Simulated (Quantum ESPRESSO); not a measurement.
# ScF3: band edges, effective masses and transport, part 2 of 5

Aim: where do the bands of ScF3 have their extrema, how heavy are electrons and holes, and what Seebeck coefficient follows?

Quantum ESPRESSO 7.5; DFT LDA, scalar-relativistic, plane waves, PseudoDojo norm-conserving pseudopotentials.

So far, gap on the ground-state mesh (eV): step 2 (a first look on a coarse mesh) 6.24.

## Step 3: Relaxing the structure

Band edges move by tens of meV for each per cent of volume, so cell and ions are relaxed before anything is read from the bands.

File relax.in:

```
&CONTROL
  calculation   = 'vc-relax'
  prefix        = 'x'
  outdir        = './tmp'
  pseudo_dir    = './pseudo'
  tprnfor       = .true.
  tstress       = .true.
  forc_conv_thr = 2.0d-05
  etot_conv_thr = 1.0d-07
  nstep         = 40
/
&SYSTEM
  ibrav       = 0
  nat         = 4
  ntyp        = 2
  ecutwfc     = 84.0
  occupations = 'fixed'
  nbnd        = 18
/
&ELECTRONS
  conv_thr         = 1.0d-11
  mixing_beta      = 0.7
  electron_maxstep = 100
/
&IONS
/
&CELL
  press_conv_thr = 0.1
/
ATOMIC_SPECIES
 Sc     44.9559  Sc.upf
 F      18.9984  F.upf
CELL_PARAMETERS angstrom
     4.012450000    0.000000000    0.000000000
     0.000000000    4.012450000    0.000000000
     0.000000000    0.000000000    4.012450000
ATOMIC_POSITIONS crystal
 Sc     0.000000000   0.000000000   0.000000000
 F      0.500000000   0.000000000   0.000000000
 F      0.000000000   0.500000000   0.000000000
 F      0.000000000   0.000000000   0.500000000
K_POINTS automatic
 6 6 6 0 0 0
```

Command:

```
> OMP_NUM_THREADS=1 mpirun -n 4 pw.x -nk 4 -in relax.in > relax.out
```

The log of the run:

```text
[banner, memory and clock lines left out]
Program PWSCF v.7.5

     Message from routine setup:
     using ibrav=0 with symmetry is DISCOURAGED, use correct ibrav instead

     G-vector sticks info

     bravais-lattice index     =            0
     lattice parameter (alat)  =       7.5824  a.u.
     unit-cell volume          =     435.9388 (a.u.)^3
     number of atoms/cell      =            4
     number of atomic types    =            2
     number of electrons       =        32.00
     number of Kohn-Sham states=           18
     kinetic-energy cutoff     =      84.0000  Ry
     charge density cutoff     =     336.0000  Ry
     scf convergence threshold =      1.0E-11
     mixing beta               =       0.7000
     number of iterations used =            8  plain     mixing
     energy convergence thresh.=      1.0E-07
     force convergence thresh. =      2.0E-05
     press convergence thresh. =      1.0E-01
     Exchange-correlation= SLA  PW   NOGX NOGC
                           (   1   4   0   0   0   0   0)
     nstep                     =           40

     celldm(1)=   7.582432  celldm(2)=   0.000000  celldm(3)=   0.000000
     celldm(4)=   0.000000  celldm(5)=   0.000000  celldm(6)=   0.000000

     crystal axes: (cart. coord. in units of alat)
               a(1) = (   1.000000   0.000000   0.000000 )
               a(2) = (   0.000000   1.000000   0.000000 )
               a(3) = (   0.000000   0.000000   1.000000 )

     reciprocal axes: (cart. coord. in units 2 pi/alat)
               b(1) = (  1.000000  0.000000  0.000000 )
               b(2) = (  0.000000  1.000000  0.000000 )
               b(3) = (  0.000000  0.000000  1.000000 )

     PseudoPot. # 1 for Sc read from file:
     ./pseudo/Sc.upf
     Pseudo is Norm-conserving + core correction, Zval = 11.0
     Using radial grid of 1622 points,  6 beta functions with:
                l(1) =   0
                l(2) =   0
                l(3) =   1
                l(4) =   1
                l(5) =   2
                l(6) =   2

     PseudoPot. # 2 for F  read from file:
     ./pseudo/F.upf
     Pseudo is Norm-conserving + core correction, Zval =  7.0
     Using radial grid of  824 points,  5 beta functions with:
                l(1) =   0
                l(2) =   0
                l(3) =   1
                l(4) =   1
                l(5) =   2

     atomic species   valence    mass     pseudopotential
     Sc               11.00    44.95590     Sc( 1.00)
     F                 7.00    18.99840     F ( 1.00)

     48 Sym. Ops., with inversion, found

   Cartesian axes

     site n.     atom                  positions (alat units)
         1        Sc     tau(   1) = (   0.0000000   0.0000000   0.0000000  )
         2        F      tau(   2) = (   0.5000000   0.0000000   0.0000000  )
         3        F      tau(   3) = (   0.0000000   0.5000000   0.0000000  )
         4        F      tau(   4) = (   0.0000000   0.0000000   0.5000000  )

     number of k points=    20
                       cart. coord. in units 2pi/alat
        k(    1) = (   0.0000000   0.0000000   0.0000000), wk =   0.0092593
        k(    2) = (   0.0000000   0.0000000   0.1666667), wk =   0.0555556
        k(    3) = (   0.0000000   0.0000000   0.3333333), wk =   0.0555556
        k(    4) = (   0.0000000   0.0000000  -0.5000000), wk =   0.0277778
        k(    5) = (   0.0000000   0.1666667   0.1666667), wk =   0.1111111
        k(    6) = (   0.0000000   0.1666667   0.3333333), wk =   0.2222222
        k(    7) = (   0.0000000   0.1666667  -0.5000000), wk =   0.1111111
        k(    8) = (   0.0000000   0.3333333   0.3333333), wk =   0.1111111
        k(    9) = (   0.0000000   0.3333333  -0.5000000), wk =   0.1111111
        k(   10) = (   0.0000000  -0.5000000  -0.5000000), wk =   0.0277778
        k(   11) = (   0.1666667   0.1666667   0.1666667), wk =   0.0740741
        k(   12) = (   0.1666667   0.1666667   0.3333333), wk =   0.2222222
        k(   13) = (   0.1666667   0.1666667  -0.5000000), wk =   0.1111111
        k(   14) = (   0.1666667   0.3333333   0.3333333), wk =   0.2222222
        k(   15) = (   0.1666667   0.3333333  -0.5000000), wk =   0.2222222
        k(   16) = (   0.1666667  -0.5000000  -0.5000000), wk =   0.0555556
[...]
Dense  grid:    45385 G-vectors     FFT dimensions: (  45,  45,  45)

     Initial potential from superposition of free atoms

     starting charge      31.9977, renormalised to      32.0000
     Starting wfcs are   22 randomized atomic wfcs

     per-process dynamical memory:    37.8 Mb

     Self-consistent Calculation

     iteration #  1     ecut=    84.00 Ry     beta= 0.70
     Davidson diagonalization with overlap
     ethr =  1.00E-02,  avg # of iterations =  1.8

     total energy              =    -244.54734555 Ry
     estimated scf accuracy    <       0.60773223 Ry

     iteration #  2     ecut=    84.00 Ry     beta= 0.70
     Davidson diagonalization with overlap
     ethr =  1.90E-03,  avg # of iterations =  4.3

     total energy              =    -244.66151800 Ry
     estimated scf accuracy    <       0.86045743 Ry

     iteration #  3     ecut=    84.00 Ry     beta= 0.70
     Davidson diagonalization with overlap
     ethr =  1.90E-03,  avg # of iterations =  3.0

     total energy              =    -244.83343688 Ry
     estimated scf accuracy    <       0.00326019 Ry

     iteration #  4     ecut=    84.00 Ry     beta= 0.70
     Davidson diagonalization with overlap
     ethr =  1.02E-05,  avg # of iterations =  5.8

     total energy              =    -244.84233482 Ry
     estimated scf accuracy    <       0.01152107 Ry

     iteration #  5     ecut=    84.00 Ry     beta= 0.70
     Davidson diagonalization with overlap
     ethr =  1.02E-05,  avg # of iterations =  4.5

     total energy              =    -244.84425736 Ry
     estimated scf accuracy    <       0.00008481 Ry

     iteration #  6     ecut=    84.00 Ry     beta= 0.70
     Davidson diagonalization with overlap
     ethr =  2.65E-07,  avg # of iterations =  5.7

     total energy              =    -244.84429467 Ry
     estimated scf accuracy    <       0.00014893 Ry

     iteration #  7     ecut=    84.00 Ry     beta= 0.70
     Davidson diagonalization with overlap
     ethr =  2.65E-07,  avg # of iterations =  4.6

     total energy              =    -244.84434207 Ry
     estimated scf accuracy    <       0.00003381 Ry

     iteration #  8     ecut=    84.00 Ry     beta= 0.70
     Davidson diagonalization with overlap
     ethr =  1.06E-07,  avg # of iterations =  3.2

     total energy              =    -244.84434934 Ry
[...]
PseudoPot. # 1 for Sc read from file:
     ./pseudo/Sc.upf
     Pseudo is Norm-conserving + core correction, Zval = 11.0
     Using radial grid of 1622 points,  6 beta functions with:
                l(1) =   0
                l(2) =   0
                l(3) =   1
                l(4) =   1
                l(5) =   2
                l(6) =   2

     PseudoPot. # 2 for F  read from file:
     ./pseudo/F.upf
     Pseudo is Norm-conserving + core correction, Zval =  7.0
     Using radial grid of  824 points,  5 beta functions with:
                l(1) =   0
                l(2) =   0
                l(3) =   1
                l(4) =   1
                l(5) =   2

     atomic species   valence    mass     pseudopotential
     Sc               11.00    44.95590     Sc( 1.00)
     F                 7.00    18.99840     F ( 1.00)

     48 Sym. Ops., with inversion, found

   Cartesian axes

     site n.     atom                  positions (alat units)
         1        Sc     tau(   1) = (   0.0000000   0.0000000   0.0000000  )
         2        F      tau(   2) = (   0.4947461   0.0000000   0.0000000  )
         3        F      tau(   3) = (   0.0000000   0.4947461   0.0000000  )
         4        F      tau(   4) = (   0.0000000   0.0000000   0.4947461  )

     number of k points=    20
                       cart. coord. in units 2pi/alat
[...]
k(   13) = (   0.1684366   0.1684366  -0.5053097), wk =   0.1111111
        k(   14) = (   0.1684366   0.3368731   0.3368731), wk =   0.2222222
        k(   15) = (   0.1684366   0.3368731  -0.5053097), wk =   0.2222222
        k(   16) = (   0.1684366  -0.5053097  -0.5053097), wk =   0.0555556
        k(   17) = (   0.3368731   0.3368731   0.3368731), wk =   0.0740741
        k(   18) = (   0.3368731   0.3368731  -0.5053097), wk =   0.1111111
        k(   19) = (   0.3368731  -0.5053097  -0.5053097), wk =   0.0555556
        k(   20) = (  -0.5053097  -0.5053097  -0.5053097), wk =   0.0092593

     Dense  grid:    43819 G-vectors     FFT dimensions: (  45,  45,  45)

     Initial potential from superposition of free atoms

     starting charge      31.9977, renormalised to      32.0000
     Starting wfcs are   22 randomized atomic wfcs

     per-process dynamical memory:    39.8 Mb

     Self-consistent Calculation

[...]
total energy              =    -244.84570951 Ry
[...]
iteration #  6     ecut=    84.00 Ry     beta= 0.70
     Davidson diagonalization with overlap
     ethr =  1.05E-06,  avg # of iterations =  4.4

     total energy              =    -244.84584000 Ry
     estimated scf accuracy    <       0.00002796 Ry

     iteration #  7     ecut=    84.00 Ry     beta= 0.70
     Davidson diagonalization with overlap
     ethr =  8.74E-08,  avg # of iterations =  3.5

     total energy              =    -244.84584806 Ry
     estimated scf accuracy    <       0.00000116 Ry

     iteration #  8     ecut=    84.00 Ry     beta= 0.70
     Davidson diagonalization with overlap
     ethr =  3.62E-09,  avg # of iterations =  4.0

     total energy              =    -244.84584850 Ry
     estimated scf accuracy    <          3.5E-09 Ry

     iteration #  9     ecut=    84.00 Ry     beta= 0.70
     Davidson diagonalization with overlap
     ethr =  1.11E-11,  avg # of iterations =  5.5

     total energy              =    -244.84584850 Ry
     estimated scf accuracy    <       0.00000001 Ry

     iteration # 10     ecut=    84.00 Ry     beta= 0.70
     Davidson diagonalization with overlap
     ethr =  1.11E-11,  avg # of iterations =  4.7

     total energy              =    -244.84584851 Ry
     estimated scf accuracy    <          1.3E-11 Ry

     iteration # 11     ecut=    84.00 Ry     beta= 0.70
     Davidson diagonalization with overlap
     ethr =  1.00E-13,  avg # of iterations =  5.5

     total energy              =    -244.84584851 Ry
     estimated scf accuracy    <          3.8E-11 Ry

     iteration # 12     ecut=    84.00 Ry     beta= 0.70
     Davidson diagonalization with overlap
     ethr =  1.00E-13,  avg # of iterations =  2.2

     total energy              =    -244.84584851 Ry
     estimated scf accuracy    <          4.0E-12 Ry

     iteration # 13     ecut=    84.00 Ry     beta= 0.70
     Davidson diagonalization with overlap
     ethr =  1.00E-13,  avg # of iterations =  1.9

     End of self-consistent calculation

[...]
k = 0.0000 0.0000 0.3369 (  5486 PWs)   bands (ev):

[...]
k = 0.0000 0.0000-0.5053 (  5478 PWs)   bands (ev):

[...]
k = 0.0000 0.1684 0.1684 (  5481 PWs)   bands (ev):

[...]
k = 0.0000 0.1684 0.3369 (  5483 PWs)   bands (ev):

[...]
k = 0.0000 0.1684-0.5053 (  5478 PWs)   bands (ev):

[...]
k = 0.0000 0.3369 0.3369 (  5492 PWs)   bands (ev):

[...]
k = 0.0000 0.3369-0.5053 (  5480 PWs)   bands (ev):

[...]
k = 0.0000-0.5053-0.5053 (  5472 PWs)   bands (ev):

[...]
k = 0.1684 0.1684 0.1684 (  5497 PWs)   bands (ev):

[...]
k = 0.1684 0.1684 0.3369 (  5477 PWs)   bands (ev):

[...]
k = 0.1684 0.1684-0.5053 (  5500 PWs)   bands (ev):

[...]
6.5449   7.1839

          k = 0.1684 0.3369 0.3369 (  5485 PWs)   bands (ev):

[...]
6.9716   6.9971

          k = 0.1684 0.3369-0.5053 (  5500 PWs)   bands (ev):

[...]
6.9950   7.2161

          k = 0.1684-0.5053-0.5053 (  5468 PWs)   bands (ev):

[...]
7.2270   7.2270

          k = 0.3369 0.3369 0.3369 (  5514 PWs)   bands (ev):

   -45.4818 -24.8814 -24.8777 -24.8777 -19.0951 -19.0239 -19.0239  -3.1118
    -3.0922  -3.0922  -2.4813  -2.3940  -2.3940  -0.6019  -0.6019  -0.5197
     7.3488   7.3903

          k = 0.3369 0.3369-0.5053 (  5522 PWs)   bands (ev):

   -45.4803 -24.9914 -24.8785 -24.8761 -19.0698 -19.0225 -18.7982  -3.5165
    -3.0936  -3.0828  -2.6359  -2.5651  -2.4103  -0.5735  -0.5176  -0.4520
     7.3873   7.5688

          k = 0.3369-0.5053-0.5053 (  5524 PWs)   bands (ev):

   -45.4788 -24.9897 -24.9897 -24.8757 -19.0447 -18.7968 -18.7968  -3.5298
    -3.4964  -3.0786  -2.7773  -2.5863  -2.5863  -0.4836  -0.4836  -0.3602
     7.5951   7.5951

          k =-0.5053-0.5053-0.5053 (  5520 PWs)   bands (ev):

   -45.4773 -24.9880 -24.9880 -24.9880 -18.7954 -18.7954 -18.7954  -3.5407
    -3.4945  -3.4945  -2.7625  -2.7625  -2.7625  -0.3589  -0.3589  -0.3589
     7.7913   7.7913

     highest occupied, lowest unoccupied level (ev):    -0.3589    6.0383

!    total energy              =    -244.84584851 Ry
     estimated scf accuracy    <          4.1E-14 Ry

     The total energy is the sum of the following terms:
     one-electron contribution =    -157.25486860 Ry
     hartree contribution      =      91.01458604 Ry
     xc contribution           =     -48.52301357 Ry
     ewald contribution        =    -130.08255238 Ry

     convergence has been achieved in  13 iterations

     Forces acting on atoms (cartesian axes, Ry/au):

     atom    1 type  1   force =     0.00000000    0.00000000    0.00000000
     atom    2 type  2   force =     0.00000000    0.00000000    0.00000000
     atom    3 type  2   force =     0.00000000    0.00000000    0.00000000
     atom    4 type  2   force =     0.00000000    0.00000000    0.00000000

     Total force =     0.000000     Total SCF correction =     0.000000

     Computing stress (Cartesian axis) and pressure

          total   stress  (Ry/bohr**3)                   (kbar)     P=       -0.11
  -0.00000076   0.00000000   0.00000000           -0.11        0.00        0.00
   0.00000000  -0.00000076   0.00000000            0.00       -0.11        0.00
   0.00000000   0.00000000  -0.00000076            0.00        0.00       -0.11

     XML data file, charge density, pseudopotentials, collected wavefunctions
```

It took 49 s on 4 MPI ranks of Intel Xeon Platinum 8559C (Emerald Rapids), shared host; peak memory 0.1 GiB; 3.3 min of CPU time.

Relaxation path:

| step | energy less that of the first step (eV) | largest force (eV/Å) | volume (Å³) |
| --- | --- | --- | --- |
| 1 | 0.0000 | 0.0000 | 64.60 |
| 2 | -0.0155 | 0.0000 | 63.56 |
| 3 | -0.0205 | 0.0000 | 62.53 |
| 4 | -0.0205 | 0.0000 | 62.59 |
| 5 | -0.0205 | 0.0000 | 62.58 |
| 6 | -0.0204 | 0.0000 | 62.58 |

| conventional cell, symmetrised | before | after | change |
| --- | --- | --- | --- |
| a (Å) | 4.012 | 3.970 | -1.1 % |
| b (Å) | 4.012 | 3.970 | -1.1 % |
| c (Å) | 4.012 | 3.970 | -1.1 % |
| volume (Å³/atom) | 16.15 | 15.65 | -3.1 % |

This step gave:

| Quantity | Value |
| --- | --- |
| free energy | -3331.2975 eV |
| energy per atom | -832.8244 eV |
| volume per atom | 15.65 Å³ |
| pressure | -0.01100 GPa |
| gap on the ground-state mesh | 6.397 eV |

The cell shrank by 3.1 % in volume.

[end of part 2 of 5]

[Launcher and loader lines and one remark on files are left out of these logs.]

[Logs are printed without paths, hosts, clocks, repeated set-up lines and the standing remarks that a program may print on its own settings, such as how far it seeks lower states.]

[Hosts, paths, dates, database ids (printed as entryN), source tags and the programs' standing remarks are cut or masked in the printed files.]
